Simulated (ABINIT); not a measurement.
# Cu2O (Cuprite): G0W0 with ABINIT, start to end, part 3 of 3

How does a plane-wave GW calculation on Cu2O (Cuprite) run from the first input to the gap?

ABINIT 10.8.3; LDA and many-body steps on it, plane waves. Known limits of the many-body steps: not at the basis limit; d shell near the gap, gap tends to lie low; coarse k mesh.

So far. Step 4 (Empty states on the mesh, 4×4×4 mesh, 147 bands): On this mesh the gap is 0.508 eV. Step 5 (Screening, 4×4×4 mesh, 135 bands, screening to 130.6 eV): Local fields lower ε∞ by 5 %.

The database entry behind the starting cell differs from later determinations by our own check (0.1 to 0.3 % short, probably kX units), so it need not match the best structure at ambient conditions.

**6. Self-energy, 4×4×4 mesh, 135 bands, screening to 130.6 eV**

The self-energy is evaluated for the states that the input lists, and the levels follow from it, in one-shot runs by the linearised quasiparticle equation.

This step: G0W0 on LDA, plane waves, norm-conserving pseudopotentials.

The input, run.abi:

```
acell 3*1.0 Angstrom
rprim 
  4.260000000000 0.000000000000 0.000000000000
  0.000000000000 4.260000000000 0.000000000000
  0.000000000000 0.000000000000 4.260000000000
ntypat 2
znucl 29 8
natom 6
typat 1 1 1 1 2 2
xred 
  0.250000000000 0.250000000000 0.250000000000
  0.250000000000 0.750000000000 0.750000000000
  0.750000000000 0.750000000000 0.250000000000
  0.750000000000 0.250000000000 0.750000000000
  0.000000000000 0.000000000000 0.000000000000
  0.500000000000 0.500000000000 0.500000000000
pp_dirpath "pseudos"
pseudos "Cu.upf, O.upf"
ecut 38
ngkpt 4 4 4
nshiftk 1
shiftk 0 0 0
kptopt 1
chksymbreak 0
istwfk *1
occopt 1
irdwfk 1
optdriver 4
nband 135
gwcalctyp 0
ecutsigx 38
symsigma 1
nkptgw 1
kptgw 
  0.0000000000 0.0000000000 0.0000000000
bdgw 
  42 47
ecuteps 4.8
irdscr 1
ppmodel 1
indata_prefix "in"
outdata_prefix "out"
tmpdata_prefix "tmp"
```

Command:

```sh
$ OMP_NUM_THREADS=1 mpirun -n 4 abinit run.abi > log
```

Numbers of over 12 decimals in the logs are rounded to 6 here.

What it wrote:

```text
.Version 10.8.3 of ABINIT. v10.8.2 released Aug 2026.

 Symmetries : space group Pn -3 m (#224); Bravais cP (primitive cubic)
[... echo of the input left out ...]
== DATASET  1 ==================================================================
-   mpi_nproc: 4, omp_nthreads: 1 (-1 if OMP is not activated)

--- !DatasetInfo
iteration_state: {dtset: 1, }
dimensions: {natom: 6, nkpt: 10, mband: 135, nsppol: 1, nspinor: 1, nspden: 1, mpw: 5904, }
cutoff_energies: {ecut:  38.0, pawecutdg:  -1.0, }
electrons: {nelect:   8.80000000E+01, charge:   0.00000000E+00, occopt:   1.00000000E+00, tsmear:   1.00000000E-02, }

 SIGMA: Calculation of the GW corrections

 Based on a program developped by R.W. Godby, V. Olevano, G. Onida, and L. Reining.
 Incorporated in ABINIT by V. Olevano, G.-M. Rignanese, and M. Torrent.
.Using double precision arithmetic ; gwpc =  8

[... cell and pseudopotentials left out ...]
--------------------------------------------------------------------------------

 ==== K-mesh for the wavefunctions ====
 Number of points in the irreducible wedge :    10
[... list of points left out ...]
 Together with 48 symmetry operations and time-reversal symmetry
 yields    64 points in the full Brillouin Zone.

 ==== Q-mesh for screening function ====
 Number of points in the irreducible wedge :    10
[... list of points left out ...]
 Together with 48 symmetry operations and time-reversal symmetry
 yields    64 points in the full Brillouin Zone.

 vcoul_init : cutoff-mode = AUXILIARY_FUNCTION
 q-points for optical limit:   1
     1)      0.000010    0.000020    0.000030
 setmesh: FFT mesh size selected  =    48x   48x   48
          total number of points  =       110592

 Number of electrons calculated from density =   88.0000; Expected =   88.0000
 average of density, n =  0.168678
 r_s =    1.1228
 omega_plasma =   39.6172 [eV]

 === KS Band Gaps ===
  >>>> For spin  1
   Minimum direct gap =   0.5079 [eV], located at k-point      :   0.0000  0.0000  0.0000
   Fundamental gap    =   0.5079 [eV], Top of valence bands at :   0.0000  0.0000  0.0000
                                       Bottom of conduction at :   0.0000  0.0000  0.0000
 SIGMA fundamental parameters:
 PLASMON POLE MODEL  1
 number of plane-waves for SigmaX                 5743
 number of plane-waves for SigmaC and W            251
 number of plane-waves for wavefunctions          5743
 number of bands                                   135
 number of independent spin polarizations            1
 number of spinorial components                      1
 number of k-points in IBZ                          10
 number of q-points in IBZ                          10
 number of symmetry operations                      48
 number of k-points in BZ                           64
 number of q-points in BZ                           64
 number of frequencies for dSigma/dE                 9
 frequency step for dSigma/dE [eV]                0.25
 number of omega for Sigma on real axis              0
 max omega for Sigma on real axis  [eV]           0.00
 zcut for avoiding poles [eV]                     0.10

 EPSILON^-1 parameters (SCR file):
 dimension of the eps^-1 matrix on file            251
 dimension of the eps^-1 matrix used               251
 number of plane-waves for wavefunctions          5743
 number of bands                                   135
 number of q-points in IBZ                          10
 number of frequencies                               2
 number of real frequencies                          1
 number of imag frequencies                          1

 matrix elements of self-energy operator (all in [eV])

 Perturbative Calculation

--- !SelfEnergy_ee
iteration_state: {dtset: 1, }
kpoint     : [   0.000,    0.000,    0.000, ]
spin       : 1
KS_gap     :    0.508
QP_gap     :    1.360
Delta_QP_KS:    0.852
data: !SigmaeeData |
     Band     E0 <VxcDFT>   SigX SigC(E0)      Z dSigC/dE  Sig(E)    E-E0       E
       42   5.725 -29.288 -35.274   6.148   0.747  -0.339 -29.168   0.121   5.845
       43   5.725 -29.288 -35.274   6.148   0.747  -0.339 -29.168   0.121   5.845
       44   5.725 -29.288 -35.274   6.148   0.747  -0.339 -29.168   0.121   5.845
       45   6.232 -27.936 -25.506  -1.142   0.755  -0.324 -26.963   0.973   7.206
       46   6.919 -10.402  -6.506  -3.388   0.821  -0.218  -9.985   0.417   7.336
       47   6.919 -10.402  -6.506  -3.388   0.821  -0.218  -9.985   0.417   7.336

== END DATASET(S) ==============================================================
================================================================================

 -outvars: echo values of variables after computation  --------
           etotal      0.0000000000E+00
            nband         135
             nkpt          10
          spgroup         224
 [... the other variables as echoed above ...]

 Calculation completed.
```

It took 8.7 s on 4 MPI ranks of Arm Neoverse V2, shared host; peak memory 1.6 GiB; 34 s of CPU time.

Numbers from this step:

```yaml
g0w0_gap_on_the_points_computed: 1.361 eV
starting_gap_on_the_mesh: 0.5080 eV
k_of_the_valence_top: 0, 0, 0
k_of_the_conduction_bottom: 0, 0, 0
z_at_the_valence_top: 0.747
z_at_the_conduction_bottom: 0.755
least_direct_g0w0_gap_on_the_computed_points: 1.361 eV
```

The gap on the mesh goes from 0.51 eV to 1.36 eV, a correction of +0.85 eV.

Limits: finite bands, cutoff and mesh; d shell near the gap, gap tends to lie low; coarse k mesh. v1 is the top filled band, c1 the lowest empty one. Levels before and after the correction, in eV, zero at the valence-band top of each column:

|  | conduction bottom | valence top |
| --- | --- | --- |
| Kohn-Sham | 0.51 | 0.00 |
| G0W0 | 1.36 | 0.00 |

|  | level | energy (eV) |
| --- | --- | --- |
| Kohn-Sham | Γ v3-v1 | 0.000 |
| Kohn-Sham | Γ c1 | 0.508 |
| Kohn-Sham | Γ c2-c3 | 1.194 |
| G0W0 | Γ v3-v1 | 0.000 |
| G0W0 | Γ c1 | 1.361 |
| G0W0 | Γ c2-c3 | 1.491 |

**7. Where the time went**

Times are wall times on 4 MPI ranks of Arm Neoverse V2, shared host, good to a factor of about two.

| step | time | share | memory (GiB) |
| --- | --- | --- | --- |
| ground state | 71 s | 18 % | 0.42 |
| bands along the symmetry lines | 86 s | 22 % | 0.51 |
| empty states on the mesh | 68 s | 17 % | 0.45 |
| screening | 2.7 min | 41 % | 1.8 |
| self-energy | 8.7 s | 2 % | 1.6 |

**8. Outcome**

```json
{
  "LDA gap": "0.51 eV, direct",
  "G0W0 gap on the mesh": "1.36 eV",
  "GW settings": "4×4×4 mesh, 135 bands, screening to 130.6 eV, Godby-Needs plasmon pole",
  "known limits": "not at the basis limit; d shell near the gap, gap tends to lie low; coarse k mesh"
}
```

G0W0 moves the gap on the mesh from 0.51 eV to 1.36 eV (+0.85 eV), with Z of 0.75 and 0.76 at the edges. Local fields lower the RPA ε∞ on this mesh from 12.05 to 11.40. Only 1 of the mesh's irreducible points was corrected, so a valley elsewhere could overtake. The dearest step here is «screening». Bands and cutoff are finite, so the gap is not at the basis limit. The miss can reach some tenths of an eV and take either sign; the mesh is an error of its own. In the G0W0 run levels were corrected at 1 k point alone, so a gap called «on the mesh» is the least over those, and an edge elsewhere would be missed. The 4×4×4 mesh is coarse for this cell, which bears on the long-range parts of exchange and screening. A d shell, filled or nearly so, lies near the gap. One-shot GW converges very slowly in bands there, not always from below, and on a semilocal start the gap tends to come out low; starts rich in exact exchange can overshoot instead.

[Paths, hosts, dates, memory and timing lines, banners, echoed tables and standing remarks are left out of the program output.]

[Logs are printed without paths, hosts, clocks, repeated set-up lines and the standing remarks that a program may print on its own settings, such as how far it seeks lower states.]

[Runs of the session that timed out or met a known fault of the program may be left out.]

[Hosts, paths, dates, database ids (printed as entryN), source tags and the programs' standing remarks are cut or masked in the printed files.]

[G0W0 gaps are taken among the corrected bands and points alone; a level outside them can change the order at an edge.]

[Where the unnamed code stands beside ABINIT at settings called matched, ABINIT's density can come from a denser mesh and the files from another edition; pairs whose starting gaps differed by over 0.03 eV were left out, so agreement reads better than it is.]
